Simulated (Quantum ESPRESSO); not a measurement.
# AgI: band edges against volume, part 2 of 3

How do the gap and the masses of AgI follow its volume? The cell was relaxed beforehand at this level; its volume lies 6.7 % under that of the starting entry.

Quantum ESPRESSO 7.5; DFT LDA, scalar-relativistic, plane waves, GBRV ultrasoft pseudopotentials.

So far, gap (eV): 1.05 in steps 4, 6 and 8.

The database entry behind the starting cell differs from later determinations by our own check (about 0.3 % short), so it need not match the best structure at ambient conditions.

### Step 10. Band edges, V/V0 = 0.96

bands.in reads:

```
&control
  verbosity = 'high'
   calculation = 'bands'
   prefix = 'x'
   outdir = './tmp'
   pseudo_dir = './pseudo'
/
&system
  nbnd = 21
   ibrav = 0
   nat = 2
   ntyp = 2
   ecutwfc = 40.0
   ecutrho = 240.0
   occupations = 'smearing'
   smearing = 'gaussian'
   degauss = 0.001
/
&electrons
  diago_full_acc = .true.
  diago_thr_init = 1.0d-9
   conv_thr = 1.0d-10
   mixing_beta = 0.7
   electron_maxstep = 100
/
ATOMIC_SPECIES
 Ag    107.8682  Ag.upf
 I     126.9045  I.upf
CELL_PARAMETERS angstrom
     0.000000000    3.119417488    3.119417488
     3.119417488    0.000000000    3.119417488
     3.119417488    3.119417488    0.000000000
ATOMIC_POSITIONS crystal
 Ag     0.000000000   0.000000000   0.000000000
 I      0.750000000   0.750000000   0.750000000
K_POINTS crystal
 106
   0.000000000  0.000000000  0.000000000 1
   0.000000000  0.003971766  0.003971766 1
   0.003971766  0.000000000  0.003971766 1
   0.003971766  0.003971766  0.000000000 1
   0.002808462  0.002808462  0.005616925 1
  -0.002808462  0.002808462  0.000000000 1
   0.002808462  0.005616925  0.002808462 1
  -0.002808462  0.000000000  0.002808462 1
      [... 98 more points cut here ...]
```

The run is started by

```
> OMP_NUM_THREADS=1 mpirun -n 4 pw.x -nk 4 -in bands.in > bands.out
```

The program printed:

```text
[banner, memory and clock lines left out]
Program PWSCF v.7.5

     Atomic positions and unit cell read from directory:
     ./tmp/x.save/

     Message from routine setup:
     using ibrav=0 with symmetry is DISCOURAGED, use correct ibrav instead

     G-vector sticks info

     bravais-lattice index     =            0
     lattice parameter (alat)  =       8.3366  a.u.
     unit-cell volume          =     409.6822 (a.u.)^3
     number of atoms/cell      =            2
     number of atomic types    =            2
     number of electrons       =        26.00
[...]
12.4597  15.7896  17.3401  17.3490  17.8763

          k =-0.0000 0.0056 0.0000 (  1807 PWs)   bands (ev):

[...]
12.4597  15.7896  17.3401  17.3490  17.8763

          k = 0.0000-0.0000 0.0056 (  1807 PWs)   bands (ev):

[...]
12.4597  15.7896  17.3401  17.3490  17.8763

     [... levels at further points cut ...]
          k = 0.0122-0.0122-0.0122 (  1807 PWs)   bands (ev):

   -83.9511 -47.5351 -47.5351 -47.5351  -6.6101   1.9836   1.9851   1.9851
     3.3288   3.3288   7.0073   7.0328   7.0328   8.1192  12.4523  12.4636
    12.4636  15.8074  17.2936  17.2936  17.8612

     XML data file, pseudopotentials, collected wavefunctions
```

Wall time 11 s (4 MPI ranks of Arm Neoverse V2, shared host); peak memory 0.18 GiB; 43 s of CPU time.

Principal masses from central differences at 0.008 and 0.03 1/Å; none where several bands meet, where no mass tensor could be fitted or where the gap at the point is too small for a parabola; 0.04 and 0.08 1/Å away from Γ, extrapolated to zero step, since the plane-wave count jumps with k. Band extrema:

```csv
band,point,k1,k2,k3,valleys in the zone,degeneracy,E - E_VBM (eV),direct gap there (eV),m1 (m_e),m2 (m_e),m3 (m_e),DOS mass of one valley (m_e),conductivity mass (m_e),non-parabolicity (1/eV)
conduction,Γ,0,0,0,1,1,1.057,1.057,0.128,0.128,0.128,0.128,0.128,-
valence,Γ,0,0,0,1,3,0,1.057,-,-,-,-,-,-
```

The gap is 1.057 eV, +6 meV against the first member of the series.

### Step 11. Cell, V/V0 = 1.04

The cell differs from the one that the last finished run ended in (a 4.412 → 4.531 Å, b 4.412 → 4.531 Å, c 4.412 → 4.531 Å).

scf.in reads:

```
&control
   calculation = 'scf'
   prefix = 'x'
   outdir = './tmp'
   pseudo_dir = './pseudo'
   tprnfor = .true.
   tstress = .true.
/
&system
   ibrav = 0
   nat = 2
   ntyp = 2
   ecutwfc = 40.0
   ecutrho = 240.0
   occupations = 'smearing'
   smearing = 'gaussian'
   degauss = 0.001
/
&electrons
   conv_thr = 1.0d-10
   mixing_beta = 0.7
   electron_maxstep = 100
/
ATOMIC_SPECIES
 Ag    107.8682  Ag.upf
 I     126.9045  I.upf
CELL_PARAMETERS angstrom
     0.000000000    3.203766614    3.203766614
     3.203766614    0.000000000    3.203766614
     3.203766614    3.203766614    0.000000000
ATOMIC_POSITIONS crystal
 Ag     0.000000000   0.000000000   0.000000000
 I      0.750000000   0.750000000   0.750000000
K_POINTS automatic
 6 6 6 0 0 0
```

The run is started by

```
> OMP_NUM_THREADS=1 mpirun -n 4 pw.x -nk 4 -in scf.in > scf.out
```

The program printed:

```text
[banner, memory and clock lines left out]
Program PWSCF v.7.5

     Message from routine setup:
     using ibrav=0 with symmetry is DISCOURAGED, use correct ibrav instead

     G-vector sticks info

     bravais-lattice index     =            0
     lattice parameter (alat)  =       8.5620  a.u.
     unit-cell volume          =     443.8224 (a.u.)^3
     number of atoms/cell      =            2
     number of atomic types    =            2
[...]
Total force =     0.000000     Total SCF correction =     0.000000

     Computing stress (Cartesian axis) and pressure

          total   stress  (Ry/bohr**3)                   (kbar)     P=      -15.48
  -0.00010523   0.00000000   0.00000000          -15.48        0.00        0.00
   0.00000000  -0.00010523   0.00000000            0.00      -15.48        0.00
   0.00000000   0.00000000  -0.00010523            0.00        0.00      -15.48

     XML data file, charge density, pseudopotentials, collected wavefunctions
[key lines of the parts left out:]
!    total energy              =    -360.42242875 Ry
the Fermi energy is     6.1891 ev
convergence has been achieved in  10 iterations
```

Elapsed: 3.8 s, on 4 MPI ranks; peak memory 0.18 GiB; 15 s of CPU time.

The pressure is -1.55 GPa.

The run ends at a pressure of -1.55 GPa.

### Step 12. Band edges, V/V0 = 1.04

bands.in reads:

```
&control
  verbosity = 'high'
   calculation = 'bands'
   prefix = 'x'
   outdir = './tmp'
   pseudo_dir = './pseudo'
/
&system
  nbnd = 21
   ibrav = 0
   nat = 2
   ntyp = 2
   ecutwfc = 40.0
   ecutrho = 240.0
   occupations = 'smearing'
   smearing = 'gaussian'
   degauss = 0.001
/
&electrons
  diago_full_acc = .true.
  diago_thr_init = 1.0d-9
   conv_thr = 1.0d-10
   mixing_beta = 0.7
   electron_maxstep = 100
/
ATOMIC_SPECIES
 Ag    107.8682  Ag.upf
 I     126.9045  I.upf
CELL_PARAMETERS angstrom
     0.000000000    3.203766614    3.203766614
     3.203766614    0.000000000    3.203766614
     3.203766614    3.203766614    0.000000000
ATOMIC_POSITIONS crystal
 Ag     0.000000000   0.000000000   0.000000000
 I      0.750000000   0.750000000   0.750000000
K_POINTS crystal
 106
   0.000000000  0.000000000  0.000000000 1
   0.000000000  0.004079162  0.004079162 1
   0.004079162  0.000000000  0.004079162 1
   0.004079162  0.004079162  0.000000000 1
   0.002884403  0.002884403  0.005768807 1
  -0.002884403  0.002884403  0.000000000 1
   0.002884403  0.005768807  0.002884403 1
  -0.002884403  0.000000000  0.002884403 1
      [... 98 more points cut here ...]
```

The run is started by

```
> OMP_NUM_THREADS=1 mpirun -n 4 pw.x -nk 4 -in bands.in > bands.out
```

The program printed:

```text
[banner, memory and clock lines left out]
Program PWSCF v.7.5

     Atomic positions and unit cell read from directory:
     ./tmp/x.save/

     Message from routine setup:
     using ibrav=0 with symmetry is DISCOURAGED, use correct ibrav instead

     G-vector sticks info

     bravais-lattice index     =            0
     lattice parameter (alat)  =       8.5620  a.u.
     unit-cell volume          =     443.8224 (a.u.)^3
     number of atoms/cell      =            2
     number of atomic types    =            2
     number of electrons       =        26.00
[...]
11.4129  14.5268  16.0362  16.0429  16.7142

          k =-0.0000 0.0058 0.0000 (  1917 PWs)   bands (ev):

[...]
11.4129  14.5268  16.0362  16.0429  16.7142

          k = 0.0000-0.0000 0.0058 (  1917 PWs)   bands (ev):

[...]
11.4129  14.5268  16.0362  16.0429  16.7142

     [... levels at further points cut ...]
          k = 0.0125-0.0125-0.0125 (  1917 PWs)   bands (ev):

   -84.7671 -48.3469 -48.3469 -48.3469  -7.3048   1.3340   1.3353   1.3353
     2.5471   2.5471   5.8136   5.8372   5.8372   6.9127  11.4046  11.4166
    11.4166  14.5450  16.0002  16.0002  16.6975

     XML data file, pseudopotentials, collected wavefunctions
```

Run time: 9.3 s. Hardware: 4 MPI ranks; peak memory 0.18 GiB; 37 s of CPU time.

Principal masses from central differences at 0.008 and 0.03 1/Å; none where several bands meet, where no mass tensor could be fitted or where the gap at the point is too small for a parabola; 0.04 and 0.08 1/Å away from Γ, extrapolated to zero step, since the plane-wave count jumps with k. Band extrema:

```csv
band,point,k1,k2,k3,valleys in the zone,degeneracy,E - E_VBM (eV),direct gap there (eV),m1 (m_e),m2 (m_e),m3 (m_e),DOS mass of one valley (m_e),conductivity mass (m_e),non-parabolicity (1/eV)
conduction,Γ,0,0,0,1,1,1.048,1.048,0.135,0.135,0.135,0.135,0.135,-
valence,Γ,0,0,0,1,3,0,1.048,-,-,-,-,-,-
```

The gap is 1.048 eV, -3 meV against the first member of the series.

### Step 13. Cell, V/V0 = 0.94

The cell differs from the one that the last finished run ended in (a 4.531 → 4.381 Å, b 4.531 → 4.381 Å, c 4.531 → 4.381 Å).

Changes to scf.in since step 11:

```diff
@@ -27,5 +27,5 @@
 CELL_PARAMETERS angstrom
-     0.000000000    3.203766614    3.203766614
-     3.203766614    0.000000000    3.203766614
-     3.203766614    3.203766614    0.000000000
+     0.000000000    3.097602666    3.097602666
+     3.097602666    0.000000000    3.097602666
+     3.097602666    3.097602666    0.000000000
 ATOMIC_POSITIONS crystal
```

The run is started by

```
> OMP_NUM_THREADS=1 mpirun -n 4 pw.x -nk 4 -in scf.in > scf.out
```

The program printed:

```text
[banner, memory and clock lines left out]
Program PWSCF v.7.5

     Message from routine setup:
     using ibrav=0 with symmetry is DISCOURAGED, use correct ibrav instead

     G-vector sticks info

     bravais-lattice index     =            0
     lattice parameter (alat)  =       8.2783  a.u.
     unit-cell volume          =     401.1472 (a.u.)^3
     number of atoms/cell      =            2
     number of atomic types    =            2
[...]
Total force =     0.000000     Total SCF correction =     0.000000

     Computing stress (Cartesian axis) and pressure

          total   stress  (Ry/bohr**3)                   (kbar)     P=       31.93
   0.00021707  -0.00000000  -0.00000000           31.93       -0.00       -0.00
  -0.00000000   0.00021707  -0.00000000           -0.00       31.93       -0.00
  -0.00000000  -0.00000000   0.00021707           -0.00       -0.00       31.93

     XML data file, charge density, pseudopotentials, collected wavefunctions
[key lines of the parts left out:]
!    total energy              =    -360.41920782 Ry
the Fermi energy is     8.0243 ev
convergence has been achieved in   9 iterations
```

Run time: 3.4 s. Hardware: 4 MPI ranks; peak memory 0.18 GiB.

The pressure is 3.19 GPa.

The run ends at a pressure of 3.19 GPa.

### Step 14. Band edges, V/V0 = 0.94

bands.in reads:

```
&control
  verbosity = 'high'
   calculation = 'bands'
   prefix = 'x'
   outdir = './tmp'
   pseudo_dir = './pseudo'
/
&system
  nbnd = 21
   ibrav = 0
   nat = 2
   ntyp = 2
   ecutwfc = 40.0
   ecutrho = 240.0
   occupations = 'smearing'
   smearing = 'gaussian'
   degauss = 0.001
/
&electrons
  diago_full_acc = .true.
  diago_thr_init = 1.0d-9
   conv_thr = 1.0d-10
   mixing_beta = 0.7
   electron_maxstep = 100
/
ATOMIC_SPECIES
 Ag    107.8682  Ag.upf
 I     126.9045  I.upf
CELL_PARAMETERS angstrom
     0.000000000    3.097602666    3.097602666
     3.097602666    0.000000000    3.097602666
     3.097602666    3.097602666    0.000000000
ATOMIC_POSITIONS crystal
 Ag     0.000000000   0.000000000   0.000000000
 I      0.750000000   0.750000000   0.750000000
K_POINTS crystal
 106
   0.000000000  0.000000000  0.000000000 1
   0.000000000  0.003943990  0.003943990 1
   0.003943990  0.000000000  0.003943990 1
   0.003943990  0.003943990  0.000000000 1
   0.002788822  0.002788822  0.005577644 1
  -0.002788822  0.002788822  0.000000000 1
   0.002788822  0.005577644  0.002788822 1
  -0.002788822  0.000000000  0.002788822 1
      [... 98 more points cut here ...]
```

The run is started by

```
> OMP_NUM_THREADS=1 mpirun -n 4 pw.x -nk 4 -in bands.in > bands.out
```

The program printed:

```text
[banner, memory and clock lines left out]
Program PWSCF v.7.5

     Atomic positions and unit cell read from directory:
     ./tmp/x.save/

     Message from routine setup:
     using ibrav=0 with symmetry is DISCOURAGED, use correct ibrav instead

     G-vector sticks info

     bravais-lattice index     =            0
     lattice parameter (alat)  =       8.2783  a.u.
     unit-cell volume          =     401.1472 (a.u.)^3
     number of atoms/cell      =            2
     number of atomic types    =            2
     number of electrons       =        26.00
[...]
12.7499  16.1360  17.7015  17.7113  18.1948

          k =-0.0000 0.0056 0.0000 (  1699 PWs)   bands (ev):

[...]
12.7499  16.1360  17.7015  17.7113  18.1948

          k = 0.0000-0.0000 0.0056 (  1699 PWs)   bands (ev):

[...]
12.7499  16.1360  17.7015  17.7113  18.1948

     [... levels at further points cut ...]
          k = 0.0121-0.0121-0.0121 (  1717 PWs)   bands (ev):

   -83.7282 -47.3131 -47.3130 -47.3130  -6.4196   2.1620   2.1635   2.1635
     3.5418   3.5418   7.3393   7.3652   7.3652   8.4558  12.7426  12.7538
    12.7538  16.1536  17.6510  17.6510  18.1801

     XML data file, pseudopotentials, collected wavefunctions
```

Run time: 11 s. Hardware: 4 MPI ranks; peak memory 0.18 GiB; 43 s of CPU time.

Principal masses from central differences at 0.008 and 0.03 1/Å; none where several bands meet, where no mass tensor could be fitted or where the gap at the point is too small for a parabola; 0.04 and 0.08 1/Å away from Γ, extrapolated to zero step, since the plane-wave count jumps with k. Band extrema:

```csv
band,point,k1,k2,k3,valleys in the zone,degeneracy,E - E_VBM (eV),direct gap there (eV),m1 (m_e),m2 (m_e),m3 (m_e),DOS mass of one valley (m_e),conductivity mass (m_e),non-parabolicity (1/eV)
conduction,Γ,0,0,0,1,1,1.061,1.061,0.127,0.127,0.127,0.127,0.127,-
valence,Γ,0,0,0,1,3,0,1.061,-,-,-,-,-,-
```

The gap is 1.061 eV, +10 meV against the first member of the series.

### Step 15. Cell, V/V0 = 1.06

The cell differs from the one that the last finished run ended in (a 4.381 → 4.560 Å, b 4.381 → 4.560 Å, c 4.381 → 4.560 Å).

Changes to scf.in since step 13:

```diff
@@ -27,5 +27,5 @@
 CELL_PARAMETERS angstrom
-     0.000000000    3.097602666    3.097602666
-     3.097602666    0.000000000    3.097602666
-     3.097602666    3.097602666    0.000000000
+     0.000000000    3.224173321    3.224173321
+     3.224173321    0.000000000    3.224173321
+     3.224173321    3.224173321    0.000000000
 ATOMIC_POSITIONS crystal
```

The run is started by

```
> OMP_NUM_THREADS=1 mpirun -n 4 pw.x -nk 4 -in scf.in > scf.out
```

The program printed:

```text
[banner, memory and clock lines left out]
Program PWSCF v.7.5

     Message from routine setup:
     using ibrav=0 with symmetry is DISCOURAGED, use correct ibrav instead

     G-vector sticks info

     bravais-lattice index     =            0
     lattice parameter (alat)  =       8.6165  a.u.
     unit-cell volume          =     452.3574 (a.u.)^3
     number of atoms/cell      =            2
     number of atomic types    =            2
[...]
Total force =     0.000000     Total SCF correction =     0.000000

     Computing stress (Cartesian axis) and pressure

          total   stress  (Ry/bohr**3)                   (kbar)     P=      -21.87
  -0.00014866  -0.00000000  -0.00000000          -21.87       -0.00       -0.00
  -0.00000000  -0.00014866  -0.00000000           -0.00      -21.87       -0.00
  -0.00000000  -0.00000000  -0.00014866           -0.00       -0.00      -21.87

     XML data file, charge density, pseudopotentials, collected wavefunctions
[key lines of the parts left out:]
!    total energy              =    -360.42162937 Ry
the Fermi energy is     5.8622 ev
convergence has been achieved in  10 iterations
```

The job ended after 3.8 s (4 MPI ranks; peak memory 0.18 GiB; 15 s of CPU time).

The pressure is -2.19 GPa.

The run ends at a pressure of -2.19 GPa.

### Step 16. Band edges, V/V0 = 1.06

bands.in reads:

```
&control
  verbosity = 'high'
   calculation = 'bands'
   prefix = 'x'
   outdir = './tmp'
   pseudo_dir = './pseudo'
/
&system
  nbnd = 21
   ibrav = 0
   nat = 2
   ntyp = 2
   ecutwfc = 40.0
   ecutrho = 240.0
   occupations = 'smearing'
   smearing = 'gaussian'
   degauss = 0.001
/
&electrons
  diago_full_acc = .true.
  diago_thr_init = 1.0d-9
   conv_thr = 1.0d-10
   mixing_beta = 0.7
   electron_maxstep = 100
/
ATOMIC_SPECIES
 Ag    107.8682  Ag.upf
 I     126.9045  I.upf
CELL_PARAMETERS angstrom
     0.000000000    3.224173321    3.224173321
     3.224173321    0.000000000    3.224173321
     3.224173321    3.224173321    0.000000000
ATOMIC_POSITIONS crystal
 Ag     0.000000000   0.000000000   0.000000000
 I      0.750000000   0.750000000   0.750000000
K_POINTS crystal
 106
   0.000000000  0.000000000  0.000000000 1
   0.000000000  0.004105145  0.004105145 1
   0.004105145  0.000000000  0.004105145 1
   0.004105145  0.004105145  0.000000000 1
   0.002902776  0.002902776  0.005805552 1
  -0.002902776  0.002902776  0.000000000 1
   0.002902776  0.005805552  0.002902776 1
  -0.002902776  0.000000000  0.002902776 1
      [... 98 more points cut here ...]
```

The run is started by

```
> OMP_NUM_THREADS=1 mpirun -n 4 pw.x -nk 4 -in bands.in > bands.out
```

The program printed:

```text
[banner, memory and clock lines left out]
Program PWSCF v.7.5

     Atomic positions and unit cell read from directory:
     ./tmp/x.save/

     Message from routine setup:
     using ibrav=0 with symmetry is DISCOURAGED, use correct ibrav instead

     G-vector sticks info

     bravais-lattice index     =            0
     lattice parameter (alat)  =       8.6165  a.u.
     unit-cell volume          =     452.3574 (a.u.)^3
     number of atoms/cell      =            2
     number of atomic types    =            2
     number of electrons       =        26.00
[...]
11.1763  14.2385  15.7417  15.7480  16.4486

          k =-0.0000 0.0058 0.0000 (  1917 PWs)   bands (ev):

[...]
11.1763  14.2385  15.7417  15.7480  16.4486

          k = 0.0000-0.0000 0.0058 (  1917 PWs)   bands (ev):

[...]
11.1763  14.2385  15.7417  15.7480  16.4486

     [... levels at further points cut ...]
          k = 0.0126-0.0126-0.0126 (  1917 PWs)   bands (ev):

   -84.9543 -48.5331 -48.5331 -48.5331  -7.4634   1.1857   1.1870   1.1870
     2.3673   2.3673   5.5447   5.5679   5.5679   6.6421  11.1677  11.1799
    11.1799  14.2568  15.7075  15.7075  16.4316

     XML data file, pseudopotentials, collected wavefunctions
```

It took 9.7 s on 4 MPI ranks; peak memory 0.18 GiB; 38 s of CPU time.

Principal masses from central differences at 0.008 and 0.03 1/Å; none where several bands meet, where no mass tensor could be fitted or where the gap at the point is too small for a parabola; 0.04 and 0.08 1/Å away from Γ, extrapolated to zero step, since the plane-wave count jumps with k. Band extrema:

```csv
band,point,k1,k2,k3,valleys in the zone,degeneracy,E - E_VBM (eV),direct gap there (eV),m1 (m_e),m2 (m_e),m3 (m_e),DOS mass of one valley (m_e),conductivity mass (m_e),non-parabolicity (1/eV)
conduction,Γ,0,0,0,1,1,1.047,1.047,0.137,0.137,0.137,0.137,0.137,-
valence,Γ,0,0,0,1,3,0,1.047,-,-,-,-,-,-
```

The gap is 1.047 eV, -4 meV against the first member of the series.

### Step 17. Cell, V/V0 = 0.91

The cell differs from the one that the last finished run ended in (a 4.560 → 4.334 Å, b 4.560 → 4.334 Å, c 4.560 → 4.334 Å).

Changes to scf.in since step 15:

```diff
@@ -27,5 +27,5 @@
 CELL_PARAMETERS angstrom
-     0.000000000    3.224173321    3.224173321
-     3.224173321    0.000000000    3.224173321
-     3.224173321    3.224173321    0.000000000
+     0.000000000    3.064292529    3.064292529
+     3.064292529    0.000000000    3.064292529
+     3.064292529    3.064292529    0.000000000
 ATOMIC_POSITIONS crystal
```

The run is started by

```
> OMP_NUM_THREADS=1 mpirun -n 4 pw.x -nk 4 -in scf.in > scf.out
```

The program printed:

```text
[banner, memory and clock lines left out]
Program PWSCF v.7.5

     Message from routine setup:
     using ibrav=0 with symmetry is DISCOURAGED, use correct ibrav instead

     G-vector sticks info

     bravais-lattice index     =            0
     lattice parameter (alat)  =       8.1892  a.u.
     unit-cell volume          =     388.3446 (a.u.)^3
     number of atoms/cell      =            2
     number of atomic types    =            2
[...]
Total force =     0.000000     Total SCF correction =     0.000000

     Computing stress (Cartesian axis) and pressure

          total   stress  (Ry/bohr**3)                   (kbar)     P=       52.97
   0.00036009  -0.00000000  -0.00000000           52.97       -0.00       -0.00
  -0.00000000   0.00036009   0.00000000           -0.00       52.97        0.00
  -0.00000000   0.00000000   0.00036009           -0.00        0.00       52.97

     XML data file, charge density, pseudopotentials, collected wavefunctions
[key lines of the parts left out:]
!    total energy              =    -360.41508117 Ry
the Fermi energy is     8.6503 ev
convergence has been achieved in   9 iterations
```

It took 3.4 s on 4 MPI ranks; peak memory 0.19 GiB.

The pressure is 5.30 GPa.

The run ends at a pressure of 5.30 GPa.

(Part 2 of 3 ends here.)

[Launcher and loader lines and one remark on files are left out of these logs.]

[Logs are printed without paths, hosts, clocks, repeated set-up lines and the standing remarks that a program may print on its own settings, such as how far it seeks lower states.]

[Hosts, paths, dates, database ids (printed as entryN), source tags and the programs' standing remarks are cut or masked in the printed files.]
